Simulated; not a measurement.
# Collinear magnetic orders of VRu

A self-consistent run ends on one state, which hangs on the start. Several orders of VRu are therefore started and their energies compared.

Method: PBEsol; plane-wave spin-polarised DFT, collinear, default PAW files, self-consistent single point.

## (1) The starting structure

The structure is tetragonal, space group P4/mmm (No. 123). Conventional cell: a = 2.944 Å, b = 2.944 Å, c = 3.126 Å, α = 90.00°, β = 90.00°, γ = 90.00°. Nearest to V lie 8 Ru at 2.60 Å. Nearest to Ru lie 8 V at 2.60 Å. Farther neighbours are not listed.

## (2) Start 1: ferro ++

A self-consistent run from these starting moments shows which magnetic state they lead to.

All moments start parallel, the simplest order.

The input, input.yaml:

```yaml
crystal:
  lattice:
    - [2.944, 0.0, 0.0]
    - [0.0, 2.944, 0.0]
    - [0.0, 0.0, 3.126]
  atoms:
    - { symbol: V, position: [0.5, 0.5, 0.5], spin: 1.5 }
    - { symbol: Ru, position: [0.0, 0.0, 0.0], spin: 1.5 }
magnetization:
  spin_polarized: true
kpoints:
  mp_grid: { grid: [12, 12, 12] }
hamiltonian:
  xc: pbesol
scf:
  occupations: { method: fermi_dirac, width: 0.1 }
checkpoint:
  write: ground.run
  compress: false
  write_wavefunctions: false
  write_every: 100000
```

Command:

```console
dft run input.yaml --threads 2 --pin off --max-ram 5120MiB --backend cpu --events-out ev --progress --plain --runs-dir out
```

Numbers of over 12 decimals in the logs are rounded to 6 here.

The program printed:

```text
Engine: dft, aarch64-unknown-linux-gnu
Pseudopotentials: kind: paw
Pseudopotential: V, paw, valence charge 13, recommended cutoff 420 eV (normal), V.paw
Pseudopotential: Ru, paw, valence charge 16, recommended cutoff 420 eV (normal), Ru.paw
Functional definition: PBEsol
  exchange = pbesol_x
  correlation = pbesol_c
Crystal: 2 atoms, lattice volume = 27.093 Å³
Basis set: ecut = 420 eV, 535 PW (Γ)
Bands: 20, of which v1, the nominal top of the filled ones, is band 15 counted from 1 (14 counted from 0)
Symmetry: 16 space group operations
Space group: P4/mmm (ITA 123), of the structure as read, at distance tolerance 3.0e-5 Å
Magnetic group: BNS 123.339 (UNI 999), of the structure as read, at distance tolerance 3.0e-5 Å
k-points: 196 of 1728
Non-local potential: V, projectors of the file, l = 0: 3, l = 1: 2, l = 2: 3, l = 3: 1
Non-local potential: Ru, projectors of the file, l = 0: 3, l = 1: 2, l = 2: 2, l = 3: 1
PAW form: soft (Blöchl's): semilocal exchange-correlation on the pseudo side does not see the compensation charge
PAW frozen core: V, regenerated for the run's functional, and the local potential with it (the file was generated under x = pbe(κ = 0.804, μ = 0.219515), c = pbe(β = 0.066725))
PAW frozen core: Ru, regenerated for the run's functional, and the local potential with it (the file was generated under x = pbe(κ = 0.804, μ = 0.219515), c = pbe(β = 0.066725))
PAW one-centre angular grid: V, 590 points (default); XC on 64 Gauss nodes
PAW one-centre angular grid: Ru, 590 points (default); XC on 64 Gauss nodes
Initial density: superposition of atomic densities (chi_scale 0.1, normalization cell)
Starting moments: Σ|m| = 3 μB on 2 of 2 sites
Initial wavefunctions: pseudopotential atomic-orbital guess
Functional: x = pbesol(κ = 0.804, μ = 0.123457), c = pbesol(β = 0.046)
SCF iter   1: F=—  HF=-8704.855348 eV  |F-HF|=—  |Δ(HF+E_count)|=         —  Δρ=1.34e-1 (↑1.34e-1 ↓5.56e-2)  dr2=4.44e0  dr2_m=1.55e0  M=0.477 μB ∫|m|=0.478 μB  β_m=0.30  ethr=3.10e-3  ⟨swp⟩=5.0  Hψ=30935  notcnv=0
Mixer restart at iter 1: flushing history
preconditioner: auto → none  [metal: Δε(μ)=0.009 eV  Ē_g=5.969 eV  σ=0.100 eV  W_gap=0.02  n_scr=6 (ndim 8)  ℏωp=25.7 eV  f_vac=0.000  D(μ)=2.29/eV (n_scr^D=26)  sad-step TF]
SCF iter   2: F=—  HF=-8702.992495 eV  |F-HF|=—  |Δ(HF+E_count)|=    1.86e0  Δρ=8.83e-2 (↑8.83e-2 ↓4.09e-2)  dr2=1.84e0  dr2_m=7.47e-1  M=0.478 μB ∫|m|=0.479 μB  β_m=0.58  ethr=3.10e-3  ⟨swp⟩=2.6  Hψ=16332  notcnv=0
SCF iter   3: F=—  HF=-8702.257553 eV  |F-HF|=—  |Δ(HF+E_count)|=   7.35e-1  Δρ=2.10e-2 (↑2.10e-2 ↓1.44e-2)  dr2=2.13e-1  dr2_m=3.92e-2  M=0.312 μB ∫|m|=0.326 μB  β_m=0.53  ethr=3.10e-3  ⟨swp⟩=2.2  Hψ=15172  notcnv=0
SCF iter   4: F=—  HF=-8702.217969 eV  |F-HF|=—  |Δ(HF+E_count)|=   3.96e-2  Δρ=1.16e-2 (↑8.06e-3 ↓1.16e-2)  dr2=6.84e-2  dr2_m=1.27e-2  M=0.310 μB ∫|m|=0.334 μB  β_m=0.52  ethr=7.34e-4  ⟨swp⟩=2.9  Hψ=17034  notcnv=0  defer=1
SCF iter   5: F=—  HF=-8702.237426 eV  |F-HF|=—  |Δ(HF+E_count)|=   1.95e-2  Δρ=5.59e-3 (↑4.65e-3 ↓5.59e-3)  dr2=3.53e-3  dr2_m=5.96e-3  M=0.226 μB ∫|m|=0.249 μB  β_m=0.76  ethr=2.36e-4  ⟨swp⟩=2.4  Hψ=12444  notcnv=0
SCF iter   6: F=—  HF=-8702.240327 eV  |F-HF|=—  |Δ(HF+E_count)|=   2.90e-3  Δρ=2.98e-3 (↑2.98e-3 ↓2.56e-3)  dr2=9.78e-5  dr2_m=1.89e-3  M=0.141 μB ∫|m|=0.158 μB  β_m=0.88  ethr=1.22e-5  ⟨swp⟩=2.1  Hψ=12018  notcnv=0
SCF iter   7: F=—  HF=-8702.240705 eV  |F-HF|=—  |Δ(HF+E_count)|=   3.78e-4  Δρ=1.19e-3 (↑1.19e-3 ↓6.87e-4)  dr2=2.48e-4  dr2_m=1.70e-4  M=0.044 μB ∫|m|=0.050 μB  β_m=0.82  ethr=3.37e-7  ⟨swp⟩=2.4  Hψ=14807  notcnv=0
SCF iter   8: F=—  HF=-8702.240623 eV  |F-HF|=—  |Δ(HF+E_count)|=   8.19e-5  Δρ=3.22e-4 (↑3.22e-4 ↓2.95e-4)  dr2=1.07e-5  dr2_m=2.14e-5  M=0.016 μB ∫|m|=0.018 μB  β_m=0.84  ethr=3.37e-7  ⟨swp⟩=2.0  Hψ=13689  notcnv=0
SCF iter   9: F=—  HF=-8702.240622 eV  |F-HF|=—  |Δ(HF+E_count)|=   1.01e-6  Δρ=4.79e-5 (↑2.48e-5 ↓4.79e-5)  dr2=1.28e-6  dr2_m=1.01e-7  M=0.000 μB ∫|m|=0.001 μB  β_m=0.88  ethr=3.71e-8  ⟨swp⟩=2.4  Hψ=13675  notcnv=0
SCF iter  10: F=—  HF=-8702.240622 eV  |F-HF|=—  |Δ(HF+E_count)|=   4.64e-8  Δρ=2.13e-5 (↑2.13e-5 ↓2.01e-5)  dr2=3.86e-8  dr2_m=9.83e-8  M=-0.001 μB ∫|m|=0.001 μB  β_m=0.90  ethr=4.41e-9  ⟨swp⟩=1.9  Hψ=9994  notcnv=0
SCF iter  11: F=—  HF=-8702.240622 eV  |F-HF|=—  |Δ(HF+E_count)|=   5.80e-9  Δρ=3.42e-6 (↑3.42e-6 ↓1.76e-6)  dr2=7.40e-9  dr2_m=2.33e-10  M=0.000 μB ∫|m|=0.000 μB  β_m=0.93  ethr=1.33e-10  ⟨swp⟩=2.1  Hψ=13887  notcnv=0
SCF iter  12: F=-8702.240622 eV  HF=-8702.240622 eV  |F-HF|=5.31e-10  |Δ(HF+E_count)|=  6.44e-10  Δρ=8.15e-7 (↑4.46e-7 ↓8.15e-7)  dr2=5.95e-10  dr2_m=1.56e-11  M=0.000 μB ∫|m|=0.000 μB  ethr=2.55e-11  ⟨swp⟩=1.0  Hψ=21493  notcnv=0
SCF 1 converged in 12 iterations: F = -8702.240622 eV  dr2 = 5.95e-10
  greatest PAW one-centre occupation: 1.000 electrons in one spin orbital (limit 2), on the V atom at site 0 (counted from 0), in its partial waves of l = 0
WARN: the starting moments were not kept: the SCF closed with an absolute magnetisation of 5.3e-5 μB, where they sum to 3 μB in size (2 sites). That is at most 0.1 of that sum. Measured as dr2_m measures the in/out step, that magnetisation stands 1.6e-9 eV from none, at or under the dr2_threshold of 1.0e-7 eV: it is no larger than a step whose dr2_m would equal this threshold. The system may hold no moment; this SCF  [...]
SCF converged after 12 iterations
Magnetization: 0.0000 μB (14.5000 up, 14.5000 down)
Absolute magnetization: 0.0001 μB (∫|ρ↑−ρ↓|, with the PAW one-centre terms)
Spin contamination: 0.0000 ħ² per cell (⟨S²⟩ above its minimum at these occupations)
Per-site moments (μB) at R_I (Å): [(4.284202367859676e-5, 1.073811), (-4.166540938287696e-6, 1.073811)]
Free energy (F): -8702.240622 eV
Harris-Foulkes:  -8702.240622 eV  (|F-HF|=5.31e-10)
Internal energy: -8702.135990 eV  (E = F + TS)
E sigma→0 (E₀):  -8702.188306 eV
Entropy (-TS):   -0.104632 eV (-52.316 meV/atom)
Fermi energy:    20.450875 eV
--- Per-component energies (eV) ---
  E_band       = -212.335946
  E_kinetic    = 849.736782
  E_local      = -2175.675142  (includes V_loc(G=0)·N_el)
  E_nonlocal   = 299.520266
  E_hartree    = 817.985640
  E_xc         = -319.133116
  E_vxc        = -403.767741  (∫ρ·V_xc dr)
  E_paw        = -4484.864655  (= ΣΔE_a)
  E_vpaw       = -418.121303  (= ΣTr[D̂ρ^β])
  E_aug_tail   = 0.000067  (compensation charges beyond the density's cutoff)
  E_ewald      = -3690.108806
  E_core_change = 0.402975  (= ΣΔE_core)
  E_smearing   = -0.104632  (= −TS)
  E_closure    = 0.000000  (closes the sum)
  Σ components = -8702.240622   (vs F -8702.240622, Δ=0.00e0)
```

Elapsed: 15 s, on 2 threads of Arm Neoverse N1, shared host; peak memory 0.44 GiB.

The site moment vanishes on all atoms.

The run ends non-magnetic by the rule used here (no moment over 0.15 μB; the largest is 0.000).

## (3) Run 2 (antiferro q=(0,1/2,0) +−+−)

Wavevectors q are in fractions of the reciprocal vectors of the first cell as typed.

Now an order with opposed moments, at the same cutoff and smearing.

The cell is doubled to 4 atoms to hold this order.

input.yaml, the sections that differ from step 2:

```yaml
crystal:
  lattice:
    - [2.944, 0.0, 0.0]
    - [0.0, 5.888, 0.0]
    - [0.0, 0.0, 3.126]
  atoms:
    - { symbol: V, position: [0.5, 0.25, 0.5], spin: 1.5 }
    - { symbol: V, position: [0.5, 0.75, 0.5], spin: -1.5 }
    - { symbol: Ru, position: [0.0, 0.0, 0.0], spin: 1.5 }
    - { symbol: Ru, position: [0.0, 0.5, 0.0], spin: -1.5 }
kpoints:
  mp_grid: { grid: [12, 6, 12] }
# magnetization, hamiltonian, scf, checkpoint: as in step 2
```

The program printed:

```text
[...]
Crystal: 4 atoms, lattice volume = 54.187 Å³
Basis set: ecut = 420 eV, 1049 PW (Γ)
Bands: 39, of which v1, the nominal top of the filled ones, is band 29 counted from 1 (28 counted from 0)
Symmetry: 4 space group operations
[...]
k-points: 196 of 864 (time reversal used)
[...]
Starting moments: Σ|m| = 6 μB on 4 of 4 sites
Starting magnetic order: antiferromagnet; a translation exchanges its spin sublattices: spin-degenerate at every k-point
[...]
SCF iter   1: F=—  HF=-17409.883876 eV  |F-HF|=—  |Δ(HF+E_count)|=         —  Δρ=1.06e-1 (↑1.06e-1 ↓1.06e-1)  dr2=8.89e0  dr2_m=3.41e0  M=0.000 μB ∫|m|=0.771 μB  β_m=0.30  ethr=3.10e-3  ⟨swp⟩=4.7  Hψ=24406  notcnv=0
[...]
spin=Collinear: Kerker preconditioning applied to the charge; magnetization (m = ρ↑ − ρ↓) channel mixes plain (no charge-response kernel on spin).
SCF iter   2: F=—  HF=-17406.060742 eV  |F-HF|=—  |Δ(HF+E_count)|=    3.82e0  Δρ=7.14e-2 (↑7.14e-2 ↓7.14e-2)  dr2=3.67e0  dr2_m=1.68e0  M=0.000 μB ∫|m|=0.727 μB  β_m=0.59  ethr=3.10e-3  ⟨swp⟩=2.1  Hψ=13383  notcnv=0
[...]
SCF iter  12: F=-17404.481244 eV  HF=-17404.481244 eV  |F-HF|=1.65e-8  |Δ(HF+E_count)|=   1.84e-9  Δρ=2.28e-6 (↑2.28e-6 ↓2.28e-6)  dr2=1.77e-8  dr2_m=4.19e-12  M=0.000 μB ∫|m|=0.000 μB  ethr=1.00e-12  ⟨swp⟩=1.3  Hψ=21444  notcnv=0
SCF 1 converged in 12 iterations: F = -17404.481244 eV  dr2 = 1.77e-8
[...]
the search or the solves at the SCF's close seem to have found levels that the self-consistency loop had missed (the run counts 6). By its estimate they hold under 1e-12 electrons; where the run keeps them, the occupations were computed again with them
[...]
SCF converged after 12 iterations
Magnetization: 0.0000 μB (29.0000 up, 29.0000 down)
Absolute magnetization: 0.0000 μB (∫|ρ↑−ρ↓|, with the PAW one-centre terms)
[...]
Per-site moments (μB) at R_I (Å): [(-2.5669843431979887e-6, 1.073811), (2.5669843431979887e-6, 1.073811), (-1.5220296829676624e-6, 1.073811), (1.5220296829676626e-6, 1.073811)]
Free energy (F): -17404.481244 eV
[...]
Internal energy: -17404.271979 eV  (E = F + TS)
E sigma→0 (E₀):  -17404.376611 eV
Entropy (-TS):   -0.209265 eV (-52.316 meV/atom)
Fermi energy:    20.450885 eV
[...]
--- Band table (eV; the first three rows and the last of 392) ---
  k-point 0 ↑: bands = [... 25 lower, 18.4328, 18.7419, 18.8358, 19.6096, 19.8596, 20.2199, 20.8484, 21.1347, ... 6 higher]
  k-point 1 ↑: bands = [... 25 lower, 18.3165, 18.8822, 19.0759, 19.0856, 19.9414, 20.7276, 20.7699, 21.3241, ... 6 higher]
  k-point 2 ↑: bands = [... 25 lower, 18.3751, 18.4157, 19.0176, 19.7003, 20.1480, 20.3871, 21.4762, 21.5104, ... 6 higher]
  k-point 195 ↓: bands = [... 25 lower, 19.1645, 19.3408, 19.3408, 20.4232, 20.4232, 21.0942, 21.0942, 21.5210, ... 6 higher]
```

It took 3.4 min on 2 threads; peak memory 1.1 GiB; 6.8 min of CPU time.

The site moment vanishes on all atoms.

The run ends non-magnetic by the rule used here (no moment over 0.15 μB; the largest is 0.000).

## (4) What came out

```
lowest state found        : non-magnetic
starts that kept a moment : 0 of 2
```

**Reading.** None of the 2 starts keeps a moment, so these runs find no magnetism at this level; orders in larger cells may still exist. The runs' energies spread over under 0.001 meV an atom.

To bear in mind: Only free energies at a smearing of 0.1 eV are compared; with states at the Fermi level the differences shift at zero width. Only the starts of this study were tried, which is no proof of the ground state: further patterns and wavevectors are not in the ranking. The cell is a database entry; whether it is the phase that this substance takes at low temperature was not checked, so the results belong to this structure alone.

[Logs and program files are shortened in this print: banners, set-up blocks, solver, clock and traceback lines can be left out without a mark of their own.]

[Logs are printed without paths, hosts, clocks, repeated set-up lines and the standing remarks that a program may print on its own settings, such as how far it seeks lower states.]

[Hosts, paths, dates, database ids (printed as entryN), source tags and the programs' standing remarks are cut or masked in the printed files.]

[Where a cell is said to come from a database of computed structures, the database is the Materials Project.]
